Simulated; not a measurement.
# Be3N2 (P6_3/mmc): H_i (antibonding, by N), q = −1, part 2 of 2

Aim: the structure, spin and electronic states of H_i (antibonding, by N) in Be3N2 (P6_3/mmc) with charge −1. The model is a cell of 120 host atoms with 1 H put in.

Plane-wave PAW DFT, PBEsol; relaxation and single points of a defect supercell at fixed charge in a uniform background.

So far: Starting point; Relaxing the atoms, PBEsol.

## 3. Levels and charges at this geometry

Level of this step: plane-wave PAW DFT, PBEsol; single point of a charged defect supercell on the structure relaxed with PBEsol.

The relaxed structure is kept and the sampling changed to a 2×2×2 shifted mesh. This run also reports how far each state near the gap is spread.

The sampling is now a 2×2×2 shifted mesh.

The input, qm1.point/input.yaml:

```yaml
crystal:
  checkpoint: "../qm1.relax.run"
  host: checkpoint
total_charge: -1
basis:
  ecutwfc: 420
  xc_grid: 2
hamiltonian:
  xc: pbesol
kpoints:
  mp_grid: { grid: [2, 2, 2], shift: [0.5, 0.5, 0.5] }
scf:
  occupations: { method: fermi_dirac, width: 0.01 }
  max_iter: 100
output:
  forces: true
  eigenvalues: true
  charged_corrections:
    epsilon: [4.54, 4.54, 5.47]
    static_epsilon: [11.71, 11.71, 32.82]
    defect_position: [0.5, 0.7713, 0.75]
  eigenstates: { localisation: true }
  populations: true
  band_densities: [{ bands: [v1, v1] }, { bands: [c1, c1] }]
  write_density: true
  write_potential: true
  volumetric_format: npy
checkpoint:
  read: "../qm1.relax.run"
  write: "../qm1.point.run"
  compress: false
  write_wavefunctions: false
  write_every: 100000
```

On the command line:

```sh
$ dft run input.yaml --threads 4 --pin off --max-ram 7536MiB --backend cpu --events-out ev --progress --plain --runs-dir out
```

Numbers of over 12 decimals in the logs are rounded to 6 here.

Log:

```text
[...]
crystal.checkpoint: the structure is that of <dir>, a `relax` run, at its step 26: its result, under pbesol at a charge of -1 e; 121 atoms read, 0 with a starting moment; crystal.structure_sha256 for this input is
[...]
Crystal: 121 atoms, lattice volume = 812.349 Å³
Basis set: ecut = 420 eV, 15933 PW (Γ), exchange–correlation on 144×144×144 points (8 copies of the dense FFT grid, shifted against one another)
Bands: 314, of which v1, the nominal top of the filled ones, is band 193 counted from 1 (192 counted from 0)
Symmetry: 1 space group operations
[...]
k-points: 4 of 8 (time reversal used)
[...]
Stability of the state it starts from, as read at its close in the unpolarized treatment: not read negative (Ritz values of 1 − χ₀K, real part plus size of imaginary part, from 1.2 to 1.8, by its mixing steps under no symmetry)
[...]
iter 1 solved again at ethr=2.10e-7 eV; its pass at ethr=3.10e-3 eV (dr2=8.10e-4 eV) is discarded
[...]
SCF iter   6: F=-24809.988994 eV  HF=-24809.988994 eV  |F-HF|=1.56e-9  |Δ(HF+E_count)|=   4.11e-9  Δρ=4.03e-7  dr2=2.01e-9  ethr=4.32e-12  ⟨swp⟩=20.8  Hψ=9141  notcnv=0
SCF 1 converged in 6 iterations: F = -24809.988994 eV  dr2 = 2.01e-9
[...]
SCF converged after 6 iterations
Free energy (F): -24809.988994 eV
[...]
Internal energy: -24809.988994 eV  (E = F + TS)
E sigma→0 (E₀):  -24809.988994 eV
Fermi energy:    10.103998 eV
[...]
--- Forces (eV/Å), atoms counted from 1 ---
  atom   1  Be     0.00096233     0.02282772     0.01564674
  atom   2  Be     0.00003843     0.00014238     0.00415246
  [... 36 atoms left out ...]
  atom  39  Be    -0.02914241    -0.01338020     0.00198036
  [... 8 atoms left out ...]
  atom  48  Be    -0.00081266    -0.00229806    -0.00419375
  [... 11 atoms left out ...]
  atom  60  N     -0.00101012     0.00012380     0.00626067
  [... 15 atoms left out ...]
  atom  76  Be     0.00094986    -0.00082862    -0.00311848
  [... 12 atoms left out ...]
  atom  89  N      0.00056415     0.00489521     0.00943112
  [... 4 atoms left out ...]
  atom  94  Be    -0.00614743     0.00851428    -0.00768391
  [... 2 atoms left out ...]
  atom  97  Be     0.02778593    -0.00967089     0.00086523
  [... 9 atoms left out ...]
  atom 107  Be     0.00035498    -0.00017617    -0.00483253
  [... 10 atoms left out ...]
  atom 118  N     -0.00034868     0.00110322     0.00557983
  [... 2 atoms left out ...]
  atom 121  H      0.00001803    -0.00365020    -0.01180720
  max |Σ_I F_I| component: 2.94e-5 eV/Å
[...]
F Makov-Payne    = n/a  (the rows are of the electrons' constant alone; dft place-levels tells what screens the charge)
[...]
--- Band table (eV) ---
[...]
[... further k-points left out ...]
--- Löwdin populations: 121 sites ---
  site symbol       q [e]
     0     Be      0.5233
     1     Be      0.5223
  [... 36 atoms left out ...]
    38     Be      0.5039
  [... 8 atoms left out ...]
    47     Be      0.5253
  [... 11 atoms left out ...]
    59      N      6.8582
  [... 15 atoms left out ...]
    75     Be      0.5253
  [... 12 atoms left out ...]
    88      N      6.8583
  [... 4 atoms left out ...]
    93     Be      0.5205
  [... 2 atoms left out ...]
    96     Be      0.5040
  [... 9 atoms left out ...]
   106     Be      0.5253
  [... 10 atoms left out ...]
   117      N      6.8582
  [... 2 atoms left out ...]
   120      H      1.7065
  spilling = 0.049271 (of n_electrons = 386.000000)
--- Band densities, each state counted as filled ---
  window                                       electrons  max residual (eV)  cut levels
  bands: [v1, v1]                               2.000000             1.4e-9           0
  bands: [c1, c1]                               2.000000             1.0e-5           0
```

Run time: 2.1 min. Hardware: 4 threads of Arm Neoverse V1, shared host; peak memory 4.7 GiB; 7.9 min of CPU time.

Under PBEsol at a 2×2×2 shifted mesh the largest force component on this structure is 0.03 eV/Å.

States next to the filling edge at the first k-point, on the run's own zero (eigenstates.tsv). The participation number counts the atoms that a state is spread over, of 121; bands count from 0.

| spin | band | energy (eV) | occupation | participation | largest share on | share |
| --- | --- | --- | --- | --- | --- | --- |
| both | 187 | 7.353 | 2.00 | 55.3 | N118 | 0.04 |
| both | 188 | 7.400 | 2.00 | 63.6 | N89 | 0.03 |
| both | 189 | 7.410 | 2.00 | 57.4 | N90 | 0.03 |
| both | 190 | 7.463 | 2.00 | 60.0 | N59 | 0.04 |
| both | 191 | 7.731 | 2.00 | 64.5 | N115 | 0.03 |
| both | 192 | 8.346 | 2.00 | 12.0 | H121 | 0.24 |
| both | 193 | 12.277 | 0.00 | 98.3 | Be77 | 0.02 |
| both | 194 | 12.323 | 0.00 | 86.5 | Be17 | 0.02 |
| both | 195 | 12.517 | 0.00 | 83.4 | Be75 | 0.03 |
| both | 196 | 12.905 | 0.00 | 92.5 | Be76 | 0.02 |
| both | 197 | 12.957 | 0.00 | 92.2 | Be48 | 0.03 |

Under PBEsol at the first k-point of a 2×2×2 shifted mesh, the highest filled state is spread over 12 of 121 atoms, and the lowest empty one, 3.93 eV above it, is spread over 98 of 121 atoms.

Valence electrons by atom (Löwdin), nearest atoms first, with the excess over far atoms of the same element, which can also hold differences between inequivalent host sites (the log counts sites from 0):

| atom | distance from the centre (Å) | electrons | excess |
| --- | --- | --- | --- |
| N118 | 1.06 | 6.858 | 0.020 |
| H121 | 1.30 | 1.707 | - |
| Be48 | 1.46 | 0.525 | 0.005 |
| Be107 | 1.46 | 0.525 | 0.005 |
| Be97 | 1.73 | 0.504 | -0.016 |
| Be94 | 2.03 | 0.521 | 0.000 |
| N60 | 2.04 | 6.858 | 0.020 |
| N89 | 2.04 | 6.858 | 0.020 |

Smooth density of the highest filled band in the bc plane at fractional x = 0.500, through the centre, with atoms of Be and N and H within 0.45 Å of it.

Values in units of 1e-1 Å⁻³, 13 rows by 16 columns, each cell a mean:
```
0.6 0.0 0.0 0.0 0.0 0.0 0.0 0.0 0.3 0.0 0.1 0.1 0.5 1.2 0.4 0.6
0.0 0.0 0.0 0.0 0.0 0.0 0.0 0.0 0.0 0.0 0.1 0.2 2.0 6.2 1.6 0.1
0.0 0.0 0.1 0.0 0.0 0.0 0.0 0.0 0.0 0.0 0.4 0.6 0.3 0.9 0.3 0.0
0.0 0.0 0.0 0.0 0.0 0.0 0.0 0.0 0.1 0.4 0.9 0.6 0.1 0.0 0.0 0.0
0.0 0.0 0.0 0.0 0.0 0.0 0.0 0.0 0.0 0.2 0.2 0.0 0.0 0.0 0.0 0.0
0.0 0.0 0.0 0.0 0.0 0.0 0.0 0.1 0.1 0.0 0.0 0.0 0.0 0.0 0.0 0.0
0.0 0.0 0.0 0.0 0.0 0.0 0.0 0.1 0.2 0.0 0.0 0.0 0.0 0.0 0.0 0.0
0.0 0.0 0.0 0.0 0.0 0.0 0.0 0.1 0.1 0.0 0.0 0.0 0.0 0.0 0.0 0.0
0.0 0.0 0.0 0.0 0.0 0.0 0.0 0.0 0.0 0.0 0.0 0.0 0.0 0.0 0.0 0.0
0.0 0.0 0.0 0.0 0.0 0.0 0.0 0.0 0.0 0.0 0.0 0.0 0.0 0.0 0.0 0.0
0.0 0.0 0.0 0.0 0.0 0.0 0.0 0.0 0.0 0.0 0.0 0.0 0.0 0.0 0.0 0.0
0.3 0.2 0.0 0.0 0.0 0.0 0.0 0.0 0.0 0.0 0.0 0.0 0.0 0.0 0.0 0.0
1.2 0.3 0.1 0.0 0.0 0.0 0.1 0.1 0.2 0.0 0.0 0.0 0.0 0.0 0.1 0.8
```
Columns run along b (9.8 Å), rows up along c (9.7 Å). Atoms in or near the plane, at fractional coordinates: Be at (0.33, 0.08), Be at (0.17, 0.58), Be at (0.16, 0.92), Be at (0.33, 0.42), Be at (0.00, 0.23), Be at (0.00, 0.72), N at (0.00, 0.01), N at (0.00, 0.51), N at (0.33, 0.25), N at (0.17, 0.75), Be at (0.83, 0.09), Be at (0.66, 0.57), Be at (0.70, 0.91), Be at (0.83, 0.42) and more.

Smooth density of the lowest empty band in the bc plane at fractional x = 0.500, through the centre, with atoms of Be and N and H within 0.45 Å of it.

Values in units of 1e-2 Å⁻³, 13 rows by 16 columns, each cell a mean:
```
0.6 0.1 0.1 0.2 0.4 0.5 0.3 0.1 0.2 0.0 0.0 0.0 0.0 0.0 0.0 0.4
0.3 0.3 0.2 0.3 0.5 0.5 0.3 0.1 0.0 0.0 0.0 0.1 0.1 0.0 0.1 0.3
0.6 0.3 0.4 0.2 0.2 0.2 0.1 0.0 0.0 0.0 0.1 0.1 0.0 0.0 0.1 0.5
0.3 0.2 0.4 0.3 0.1 0.1 0.1 0.0 0.0 0.0 0.2 0.3 0.0 0.0 0.0 0.2
0.4 0.4 0.2 0.3 0.7 0.7 0.4 0.1 0.0 0.1 0.1 0.1 0.0 0.0 0.1 0.2
0.8 0.2 0.2 0.3 0.7 0.8 0.6 0.1 0.1 0.1 0.1 0.1 0.0 0.0 0.0 0.5
1.6 0.2 0.1 0.1 0.2 0.3 0.2 0.1 0.2 0.2 0.5 0.5 0.2 0.1 0.1 0.9
0.2 0.1 0.1 0.1 0.1 0.1 0.1 0.1 0.1 0.4 0.7 0.8 0.5 0.2 0.3 0.1
0.3 0.1 0.1 0.0 0.0 0.1 0.1 0.1 0.1 0.2 0.4 0.4 0.3 0.2 0.3 0.4
0.2 0.0 0.0 0.0 0.1 0.2 0.1 0.0 0.0 0.0 0.0 0.0 0.2 0.5 0.2 0.2
0.4 0.1 0.0 0.0 0.1 0.1 0.1 0.1 0.1 0.2 0.3 0.3 0.3 0.3 0.3 0.4
0.2 0.1 0.0 0.1 0.1 0.0 0.1 0.0 0.1 0.3 0.5 0.5 0.4 0.1 0.2 0.2
1.3 0.2 0.0 0.0 0.1 0.1 0.1 0.1 0.1 0.2 0.3 0.2 0.1 0.0 0.1 0.9
```
Columns run along b (9.8 Å), rows up along c (9.7 Å). Atoms in or near the plane, at fractional coordinates: Be at (0.33, 0.08), Be at (0.17, 0.58), Be at (0.16, 0.92), Be at (0.33, 0.42), Be at (0.00, 0.23), Be at (0.00, 0.72), N at (0.00, 0.01), N at (0.00, 0.51), N at (0.33, 0.25), N at (0.17, 0.75), Be at (0.83, 0.09), Be at (0.66, 0.57), Be at (0.70, 0.91), Be at (0.83, 0.42) and more.

Electrostatic potential energy in the bc plane at fractional x = 0.500, through the centre, with atoms of Be and N and H within 0.45 Å of it. With pseudopotentials it is smooth inside the atoms' cores, unlike the true potential.

Ten even steps from '0' (-48 eV) to '9' (12 eV), each cell a mean:
```
2586447999996104897568999984
9984015899999778984126889999
9986347999999999985236726999
9998789999999878998678747999
7897447999997435875589999998
3584005999996214740059999974
1475116999998546840169999962
4688778999999889985689999985
8888657999999999976689999998
8986215899999999841369999999
3586225899998657841369999984
0278768888896003776689888960
1489999864586103899998645873
7899999730378768999997302688
9999999852479999999998534799
9999999987889888999999878999
6899999963587446899999535887
2589999720166214899998201673
1489999830277436899998413773
5799999986799888999999867886
8999999875689999999998646899
8999999731379999999997302688
1489999741378547999998424773
0178888876785003899888877860
```
Columns run along b (9.8 Å; values clipped at the 3rd and 97th percentile), rows up along c (9.7 Å). Atoms in or near the plane, at fractional coordinates: Be at (0.33, 0.08), Be at (0.17, 0.58), Be at (0.16, 0.92), Be at (0.33, 0.42), Be at (0.00, 0.23), Be at (0.00, 0.72), N at (0.00, 0.01), N at (0.00, 0.51), N at (0.33, 0.25), N at (0.17, 0.75), Be at (0.83, 0.09), Be at (0.66, 0.57), Be at (0.70, 0.91), Be at (0.83, 0.42) and more.

From the caveats of place-levels on the PBEsol run of this state at a 2×2×2 shifted mesh, each cut to its opening words:

- charge −1: it parts from the run at its places by a charge that spreads by about 1.7 Å along one vector (1.5 Å or more is wide), by its potential at epsilon [4.54, 4.54, [...]
- charge −1: the far atoms show a dipole or second moment of the defect's charge, for which the correction takes or leaves out 3.233 eV: further moments aren't read, and [...]

## 4. Results

| Item | Value |
| --- | --- |
| charge | −1 |
| total moment | none, the run has no spin polarisation |
| energy gained in the first finished relaxation of this state as set up | 7.74 eV, from the start as set up |
| largest displacement from the places given at the start | 1.30 Å |
| neighbours of H121 | Be 1.40, Be 1.40, Be 1.40, N 2.07, N 2.07, N 2.07, Be 2.10 Å |
| highest filled state at the first k-point | spread over 12 of 121 atoms |
| lowest empty state at the first k-point | 3.93 eV above it, spread over 98 of 121 atoms |

At charge −1 the cell relaxes by 7.74 eV from its start (a figure that depends in part on that start) in its first finished relaxation; after the last one (PBEsol) atoms stand up to 1.30 Å from the places given at the start; at the first k-point the highest filled state is spread over 12 of 121 atoms and the lowest empty one lies 3.93 eV above it. place-levels (PBEsol) holds charge −1 at 0 μB, and puts (0/−1) at 1.21 eV (no change of the lowest state) above the valence top, with a gap of 3.25 eV. The energy fell by 7.737 eV from the randomly displaced start; against the sites as typed, H121 ends farthest off, by 1.30 Å, once the mean shift is taken out. H121 ends 1.30 Å from where it was put, so the defect's name tells the start alone. Against a neutral run at the same places, place-levels reads the difference in charge as wide (1.68 Å where it is widest against the cell, wide from 1.47 Å); the carrier so read can be that of either run. What this leaves open: PBEsol makes the gap too small and tends to spread out bound carriers.

[Logs are printed without paths, hosts, clocks, repeated set-up lines and the standing remarks that a program may print on its own settings, such as how far it seeks lower states.]

[Hosts, paths, dates, database ids (printed as entryN), source tags and the programs' standing remarks are cut or masked in the printed files.]

[A defect's name tells the site on which it was built; relaxed atoms can leave that site.]

[For some hosts the program warned that the k-mesh of the response run may be too coarse for force constants and the static dielectric constant; such warnings are not shown here.]
